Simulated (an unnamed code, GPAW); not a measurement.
**Second-order optical response of WSO (model structure)**

Wanted: χ(2) of WSO (model structure) below and across the gap. The structure is a model built here, which may or may not match a known phase. The cell is first relaxed with the unnamed code.

Program: GPAW 26.7.0. Level of theory: DFT, LDA, plane-wave PAW (GPAW data sets), scalar-relativistic, independent-particle second-harmonic generation. Results are calculated unless marked as measured.

## 1. Starting point

The cell holds 3 atoms: 1 W, 1 S and 1 O. Cell: a = 2.860 Å, b = 2.860 Å, c = 29.470 Å, α = 90.0°, β = 90.0°, γ = 60.0°. The S of the upper face replaced by O in a single layer of WS2. Vacuum lies along c. The height across the vacuum is the one that the program set for its solve, not the one typed.

## 2. Relaxation

The structure was built or cut out here, so it is relaxed before any spectrum is computed.

This step: DFT, LDA, plane-wave PAW, default files, scalar-relativistic, relaxation (unnamed code).

The input, input.yaml:

```yaml
crystal:
  lattice:
    - [2.8600274251, 0.0, 0.0]
    - [1.4300137125, 2.4768564056, 0.0]
    - [0.0, 0.0, 19.130357]
  atoms:
    - { symbol: W, position: [0.3333333333, 0.3333333333, 0.49911008] }
    - { symbol: S, position: [0.0, 0.0, 0.4259033] }
    - { symbol: O, position: [0.0, 0.0, 0.5740967] }
  periodic: [true, true, false]
kpoints:
  mp_grid: { grid: [9, 9, 1] }
scf:
  occupations: { method: fermi_dirac, width: 0.05 }
hamiltonian:
  xc: lda
output:
  forces: true
  stress: true
  write_density: true
  write_potential: true
  elf: true
  volumetric_format: npy
relax:
  f_tol: 0.02
  max_steps: 50
  cell: {}
```

Launch:

```sh
> dft run input.yaml --threads 1 --pin off --max-ram 4096MiB --backend cpu --events-out ev --progress --plain --runs-dir out
```

Numbers of over 12 decimals in the logs are rounded to 6 here.

Output:

```text
[...]
cell:  # Å, volume = 222.7474 Å³
    - [2.954276, 2.981876283014375e-11, 0]
    - [1.477138, 2.558478, 0]
    - [0, 0, 29.469985]
  atoms:
    - { symbol: W, position: [0.333333, 0.333333, 0.329815] }
    - { symbol: S, position: [-3.317760463490784e-17, 1.130782710290298e-17, 0.274704] }
    - { symbol: O, position: [-3.618858951438903e-17, 1.1307827102902967e-17, 0.368624] }
[key lines of the parts left out:]
SCF converged after 7 iterations
Free energy (F): -11556.156397 eV
Fermi energy:    -5.047226 eV
P = ½ c Tr σ = -0.0007 N/m
```

Run time: 39 s. Hardware: 1 thread of Arm Neoverse V2, shared host; peak memory 0.38 GiB.

With the open boundary the program solves in a cell lengthened to 29.5 Å along the normal; volumes below are of that cell.

Relaxation path:

| step | energy less that of the first step (eV) | largest force component (eV/Å) | volume (Å³) |
| --- | --- | --- | --- |
| 1 | 0.0000 | 12.2431 | 208.76 |
| 2 | -1.6313 | 1.5443 | 219.47 |
| 3 | -1.6758 | 0.2648 | 223.58 |
| 4 | -1.6783 | 0.0415 | 222.21 |
| 5 | -1.6782 | 0.0095 | 222.43 |
| 6* | -1.6882 | 0.0122 | 222.43 |
| 7 | -1.6881 | 0.0045 | 222.75 |
| 8* | -1.6882 | 0.0045 | 222.75 |

Relaxation steps marked * repeat the geometry before them on a plane-wave basis chosen anew for their cell, so energy and pressure can jump there.

The run keeps the 6 symmetry operations that it works with, so distortions that break them were not tested.

| cell as run | before | after | change |
| --- | --- | --- | --- |
| a (Å) | 2.860 | 2.954 | +3.3 % |
| b (Å) | 2.860 | 2.954 | +3.3 % |

The atoms that moved most (Å, along periodic axes as changes of fractional coordinates times the final cell, across vacuum about the mean position):

| atom | dx | dy | dz | length |
| --- | --- | --- | --- | --- |
| W1 | 0.000 | 0.000 | 0.171 | 0.171 |
| O3 | 0.000 | 0.000 | -0.119 | 0.119 |
| S2 | 0.000 | 0.000 | -0.052 | 0.052 |

The relaxed structure:

```xyz
3
Lattice="2.9543 0.0000 0.0000 1.4771 2.5585 0.0000 0.0000 0.0000 29.4700" Properties=species:S:1:pos:R:3
W     1.4771    0.8528    9.7197
S     0.0000    0.0000    8.0955
O     0.0000    0.0000   10.8633
```

The relaxation ends with a largest force component of 0.0045 eV/Å.

## 3. Ground state

The self-consistent density comes first; it also tells whether there is a gap, which decides the occupations and the need for a Drude term.

This step: DFT, LDA, plane-wave PAW (GPAW data sets), scalar-relativistic, ground state (GPAW 26.7.0).

The cell differs from the one that the last finished run ended in (c 29.470 → 19.130 Å).

The input, gs.py:

```python
from ase import Atoms
from ase.dft.bandgap import bandgap
from gpaw import GPAW, PW, FermiDirac

atoms = Atoms(['W', 'S', 'O'],
              cell=[[2.954275840789, 0.000000000000, 0.000000000000],
                    [1.477137920394, 2.558477927910, 0.000000000000],
                    [0.000000000000, 0.000000000000, 19.130357000000]],
              scaled_positions=[[0.333333333333, 0.333333333333, 0.512557018500],
                                [1.000000000000, 0.000000000000, 0.427658983000],
                                [1.000000000000, 0.000000000000, 0.572341017000]],
              pbc=[True, True, False])
atoms.calc = GPAW(mode=PW(400), xc='LDA', kpts={'size': (9, 9, 1), 'gamma': True},
                  occupations=FermiDirac(0.05), maxiter=150, txt='gs.txt')
print('energy (eV)', atoms.get_potential_energy())
print('Fermi level (eV)', atoms.calc.get_fermi_level())
print('valence electrons', atoms.calc.get_number_of_electrons())
print('gap (eV)', bandgap(atoms.calc, output=None)[0])
print('direct gap (eV)', bandgap(atoms.calc, direct=True, output=None)[0])
atoms.calc.write('gs.gpw')
```

Launch:

```sh
> OMP_NUM_THREADS=1 python gs.py
```

Output:

```text
__  _  _
 | _ |_)|_||  |
 |__||  | ||/\| - 26.7.0

Versions:
  Python: 3.12.14
  ASE:    3.29.0
  Numpy:  2.5.5
  Scipy:  1.18.1
  Libxc:  7.0.0

Input parameters:
  mode=PW(ecut=400.0),
  kpts=MonkhorstPack(size=(9, 9, 1), gamma=True),
  maxiter=150,
  occupations=Occupations(name='fermi-dirac', width=0.05, fixmagmom=False),
  xc=XC(name='LDA')

Diagonalizing LCAO Hamiltonian
Converting LCAO to pw mode

          O
[...]
|         18 |         3.398 |     0.000 |
|         19 |         4.311 |     0.000 |

Gap: 1.671 eV
Transition (v -> c):
  (s=0, k=0, n=12, [0.00, 0.00, 0.00]) -> (s=0, k=4, n=13, [0.33, -0.33, 0.00])
Direct/indirect transitions are different
Direct gap: 2.503 eV
Transition at: (s=0, k=0, n=12, [0.00, 0.00, 0.00])
vacuum-level: 4.304  # V

--- standard output ---
energy (eV) -25.646997
Fermi level (eV) -0.706190
valence electrons 26.0
gap (eV) 1.670899
direct gap (eV) 2.503030
[key lines of the parts left out:]
Converged in 14 steps
Free energy:     -25.646997
dipole moment: (-30.286342, -17.485828, -0.086912)  # |e|*Ang
```

Read-outs, printed or worked out from the files:

- energy: -25.65 eV
- Fermi energy: -0.7062 eV
- gap on the k-mesh: 1.671 eV
- direct gap on the mesh: 2.503 eV
- electrons: 26

There is a gap, 1.67 eV on this mesh (points off the mesh can give less).

## 4. Momentum matrix elements

First the matrix elements, on the mesh without point-group folding.

This step: DFT, LDA, plane-wave PAW (GPAW data sets), scalar-relativistic, bands at fixed density, momentum matrix elements (GPAW 26.7.0).

The input, nlo.py:

```python
from ase.dft.bandgap import bandgap
from gpaw import GPAW, FermiDirac
from gpaw.nlopt.matrixel import make_nlodata

calc = GPAW('gs.gpw').fixed_density(kpts={'size': (24, 24, 1), 'gamma': True}, nbands=32, convergence={'bands': 26},
                                    occupations=FermiDirac(0.001), symmetry={'point_group': False, 'time_reversal': True}, txt='nlo.txt')
print('gap (eV)', bandgap(calc, output=None)[0])
print('direct gap (eV)', bandgap(calc, direct=True, output=None)[0])
print('top band over the Fermi level (eV)', min(calc.get_eigenvalues(kpt=k)[25] for k in range(len(calc.get_ibz_k_points()))) - calc.get_fermi_level())
calc.write('nlo.gpw', mode='all')
make_nlodata('nlo.gpw', ni=0, nf=26).write('mml.npz')
```

Launch:

```sh
> OMP_NUM_THREADS=1 python nlo.py
```

Output:

```text
Diagonalizing LCAO Hamiltonian
Converting LCAO to pw mode
convergence criteria:
- Maximum integral of absolute [eigenst]ate change: 4e-08 eV^2 / valence electron
maximum number of iterations: 150

SCF iterations
|iter     |      energy | eigst |  dens |
|iter:   1||             | +2.27 |       |
|iter:   2||             | +0.91 |       |
|iter:   3||             | -0.53 |       |
[...]
|iter:   8||             | -6.27 |       |
|iter:   9||             | -7.17 |       |
|iter:  10||             | -7.77c|       |
SCF steps: 10
  __  _  _
 | _ |_)|_||  |
[...]
Versions:
  Python: 3.12.14
  ASE:    3.29.0
  Numpy:  2.5.5
  Scipy:  1.18.1
  Libxc:  7.0.0

Input parameters:
  mode=PW(ecut=400.0),
  convergence={'bands': 26},
  gpts=array([14, 14, 90]),
  kpts=MonkhorstPack(size=(24, 24, 1), gamma=True),
  maxiter=150,
  nbands=32,
  occupations=Occupations(name='fermi-dirac', width=0.001, fixmagmom=False),
  parallel={},
  symmetry=Symmetry(point_group=False),
  xc=XC(name='LDA')

--- standard output ---
gap (eV) 1.670899
direct gap (eV) 2.481399
top band over the Fermi level (eV) 10.123299
Calculating momentum matrix elements for spin channel 0.
```

This step gave:

```
direct gap on the mesh : 2.481 eV
```

## 5. Second-harmonic generation

The second-order response, which needs sums over three bands.

This step: DFT, LDA, plane-wave PAW (GPAW data sets), scalar-relativistic, independent-particle second-harmonic generation (GPAW 26.7.0).

The input, shg.py:

```python
import numpy as np
from gpaw.mpi import world
from gpaw.nlopt.basic import NLOData
from gpaw.nlopt.shg import get_shg

nlodata = NLOData.load('mml.npz', comm=world)
w = np.linspace(0.05, 6, 121)
for pol in ['xxy', 'xxz', 'zxx', 'zzz']:
    x = get_shg(nlodata, freqs=w, eta=0.1, pol=pol, eshift=0.5, gauge='lg', out_name=f'shg_{pol}.npy')
    np.savetxt(f'shg_{pol}.txt', np.c_[w, x[1].real * 1e12, x[1].imag * 1e12], fmt='%.5g', header='eV, Re and Im chi(2) in pm/V')
```

Launch:

```sh
> OMP_NUM_THREADS=1 python shg.py
```

Output:

```text

--- standard output ---
Calculating SHG spectrum (in 1 cores).
Calculation in the lg gauge for element xxy.

Calculating SHG spectrum (in 1 cores).
Calculation in the lg gauge for element xxz.

Calculating SHG spectrum (in 1 cores).
Calculation in the lg gauge for element zxx.

Calculating SHG spectrum (in 1 cores).
Calculation in the lg gauge for element zzz.
```

Numbers from this step:

- largest chi(2) component at low energy: 42.24 nm pm/V
- largest chi(2) at a resonance: 302.6 nm pm/V

|χ(2)(−2ω;ω,ω)| against pump photon energy; values in nm pm/V:

| pump photon energy (eV) | xxy | xxz | zxx | zzz |
| --- | --- | --- | --- | --- |
| 0.5 | 47.4 | 11.9 | 12.3 | 15.9 |
| 1.0 | 71.8 | 16.0 | 11.9 | 18.1 |
| 1.5 | 216 | 40.2 | 8.35 | 24.6 |
| 2.0 | 182 | 43.1 | 34.5 | 27.0 |
| 2.5 | 110 | 101 | 70.7 | 37.8 |
| 3.0 | 279 | 79.9 | 86.7 | 37.7 |
| 3.5 | 233 | 79.1 | 63.7 | 41.4 |
| 4.0 | 156 | 106 | 275 | 87.0 |
| 4.5 | 128 | 79.1 | 115 | 82.4 |
| 5.0 | 72.3 | 48.4 | 78.5 | 19.8 |
| 5.5 | 87.4 | 140 | 65.3 | 143 |
| 6.0 | 49.6 | 55.2 | 65.7 | 37.9 |

## 6. Shift current

Without inversion, absorption moves charge within the cell, which gives a direct current under uniform light.

This step: DFT, LDA, plane-wave PAW (GPAW data sets), scalar-relativistic, independent-particle shift current (GPAW 26.7.0).

The input, shift.py:

```python
import numpy as np
from ase.units import Ha
from gpaw.mpi import world
from gpaw.nlopt.basic import NLOData
from gpaw.nlopt.shift import get_shift

nlodata = NLOData.load('mml.npz', comm=world)
w = np.linspace(0.0, 8, 121)
for pol in ['xxy', 'xxz', 'zxx', 'zzz']:
    x = get_shift(nlodata, freqs=w, eta=0.1, pol=pol, eshift=0.5 / Ha, Etol=0.01, out_name=f'shift_{pol}.npy')
    np.savetxt(f'shift_{pol}.txt', np.c_[w, x[1].real * 1e6], fmt='%.5g', header='eV, sigma in uA/V^2')
```

Launch:

```sh
> OMP_NUM_THREADS=1 python shift.py
```

Output:

```text

--- standard output ---
Calculating shift current (in 1 cores).
Calculation for element xxy.

Calculating shift current (in 1 cores).
Calculation for element xxz.

Calculating shift current (in 1 cores).
Calculation for element zxx.

Calculating shift current (in 1 cores).
Calculation for element zzz.
```

This step gave:

| Quantity | Value |
| --- | --- |
| largest shift conductivity in size | 22.00 nm uA/V² |

The shift-current conductivity by photon energy; values in nm uA/V²:

| photon energy (eV) | xxy | xxz | zxx | zzz |
| --- | --- | --- | --- | --- |
| 0.00 | 0 | 0 | 0 | 0 |
| 0.25 | 0.00446 | 0.00571 | -0.00150 | 0.00186 |
| 0.50 | 0.00904 | 0.0116 | -0.00310 | 0.00378 |
| 0.75 | 0.0139 | 0.0179 | -0.00488 | 0.00583 |
| 1.00 | 0.0191 | 0.0250 | -0.00696 | 0.00810 |
| 1.25 | 0.0250 | 0.0332 | -0.00950 | 0.0107 |
| 1.50 | 0.0321 | 0.0431 | -0.0127 | 0.0137 |
| 1.75 | 0.0414 | 0.0562 | -0.0166 | 0.0175 |
| 2.00 | 0.0555 | 0.0748 | -0.0211 | 0.0222 |
| 2.25 | 0.0830 | 0.106 | -0.0240 | 0.0286 |
| 2.50 | 0.162 | 0.176 | -0.00995 | 0.0376 |
| 2.75 | 0.609 | 0.450 | 0.176 | 0.0512 |
| 3.00 | 4.87 | 2.51 | 2.04 | 0.0638 |
| 3.25 | -6.50 | 0.991 | -2.29 | 0.0675 |
| 3.50 | 2.10 | 0.461 | -3.52 | 0.806 |
| 3.75 | 0.900 | 0.126 | -4.54 | 1.61 |
| 4.00 | -1.00 | -0.454 | -5.75 | 1.77 |
| 4.25 | -2.37 | 0.0510 | -3.72 | 0.745 |
| 4.50 | -0.438 | 2.07 | -1.54 | 0.224 |
| 4.75 | 3.25 | 10.0 | -1.09 | -0.948 |
| 5.00 | 5.39 | 6.30 | 1.17 | -0.345 |
| 5.25 | 0.264 | -3.86 | 3.77 | 1.90 |
| 5.50 | 4.43 | 9.39 | 4.84 | 4.05 |
| 5.75 | 8.96 | 21.8 | 7.37 | 4.79 |
| 6.00 | 12.4 | 14.6 | 6.84 | 4.47 |
| 6.25 | 11.4 | 10.8 | 5.36 | 3.70 |
| 6.50 | 14.5 | 9.74 | 5.40 | 5.42 |
| 6.75 | 15.8 | 8.41 | 4.84 | 5.37 |
| 7.00 | 10.1 | 5.98 | 2.82 | 5.26 |
| 7.25 | 8.15 | 6.04 | 2.54 | 5.83 |
| 7.50 | 6.02 | 5.19 | 1.26 | 5.47 |
| 7.75 | 5.14 | 5.65 | -0.333 | 6.40 |
| 8.00 | 5.34 | 6.59 | -0.828 | 6.99 |

## 7. Broadening in the shift current, 0.2 eV

The broadening is typed; it stands in for lifetimes and for the finite mesh, and it sets peak heights.

The input, shift.py:

```python
import numpy as np
from ase.units import Ha
from gpaw.mpi import world
from gpaw.nlopt.basic import NLOData
from gpaw.nlopt.shift import get_shift

nlodata = NLOData.load('mml.npz', comm=world)
w = np.linspace(0.0, 8, 121)
for pol in ['xxy', 'xxz']:
    x = get_shift(nlodata, freqs=w, eta=0.2, pol=pol, eshift=0.5 / Ha, Etol=0.01, out_name=f'shift_{pol}.npy')
    np.savetxt(f'shift_{pol}.txt', np.c_[w, x[1].real * 1e6], fmt='%.5g', header='eV, sigma in uA/V^2')
```

Launch:

```sh
> OMP_NUM_THREADS=1 python shift.py
```

Output:

```text

--- standard output ---
Calculating shift current (in 1 cores).
Calculation for element xxy.

Calculating shift current (in 1 cores).
Calculation for element xxz.
```

This step gave:

| Item | Value |
| --- | --- |
| largest shift conductivity in size | 16.50 nm uA/V² |

The shift-current conductivity by photon energy; values in nm uA/V²:

| photon energy (eV) | xxy | xxz |
| --- | --- | --- |
| 0.0 | 0 | 0 |
| 0.2 | 0.00711 | 0.00908 |
| 0.4 | 0.0143 | 0.0184 |
| 0.6 | 0.0218 | 0.0281 |
| 0.8 | 0.0296 | 0.0384 |
| 1.0 | 0.0381 | 0.0498 |
| 1.2 | 0.0473 | 0.0625 |
| 1.4 | 0.0579 | 0.0773 |
| 1.6 | 0.0705 | 0.0951 |
| 1.8 | 0.0865 | 0.118 |
| 2.0 | 0.109 | 0.148 |
| 2.2 | 0.146 | 0.192 |
| 2.4 | 0.219 | 0.267 |
| 2.6 | 0.405 | 0.422 |
| 2.8 | 1.01 | 0.836 |
| 3.0 | 1.87 | 1.63 |
| 3.2 | -1.82 | 1.29 |
| 3.4 | -1.85 | 0.745 |
| 3.6 | 1.18 | 0.514 |
| 3.8 | 0.402 | 0.384 |
| 4.0 | -0.551 | 0.248 |
| 4.2 | -1.18 | 0.613 |
| 4.4 | -0.694 | 1.79 |
| 4.6 | 0.972 | 4.35 |
| 4.8 | 3.35 | 8.19 |
| 5.0 | 3.64 | 5.49 |
| 5.2 | 1.68 | 1.01 |
| 5.4 | 3.15 | 4.76 |
| 5.6 | 7.15 | 13.1 |
| 5.8 | 8.76 | 16.5 |
| 6.0 | 10.6 | 13.7 |
| 6.2 | 11.1 | 11.2 |
| 6.4 | 12.7 | 10.1 |
| 6.6 | 13.8 | 9.21 |
| 6.8 | 13.1 | 7.77 |
| 7.0 | 10.3 | 6.37 |
| 7.2 | 8.39 | 5.87 |
| 7.4 | 7.22 | 5.39 |
| 7.6 | 5.63 | 5.90 |
| 7.8 | 5.72 | 5.21 |
| 8.0 | 5.67 | 5.65 |

## 8. Summary of results

```json
{
  "largest chi(2) component at low energy (second-harmonic generation, xxy, scissors 0.5 eV)": "42.2 nm pm/V",
  "largest shift conductivity in size (shift current, scissors 0.5 eV)": "22.0 nm uA/V²",
  "largest shift conductivity in size (broadening in the shift current, 0.2 eV, scissors 0.5 eV)": "16.5 nm uA/V²"
}
```

**Reading.** The largest component at low energy is 42.2 nm pm/V with a scissors shift of 0.5 eV; the highest resonance of the components run reaches 303 nm pm/V on the program's fine grid, a height that hangs on mesh and broadening. Heights and fine structure depend on the k-mesh and the broadening typed. These are independent-particle sums without local fields or excitons; the scissors shift is typed, and χ(2) falls as the gap grows. The scripts print values over the cell's volume; the tables give them times the cell height, 1.91 nm. Spin-orbit coupling is left out although heavy atoms are present.

[Machine, clock and banner lines and Python warnings are left out of the logs.]

[Logs are printed without paths, hosts, clocks, repeated set-up lines and the standing remarks that a program may print on its own settings, such as how far it seeks lower states.]

[Hosts, paths, dates, database ids (printed as entryN), source tags and the programs' standing remarks are cut or masked in the printed files.]
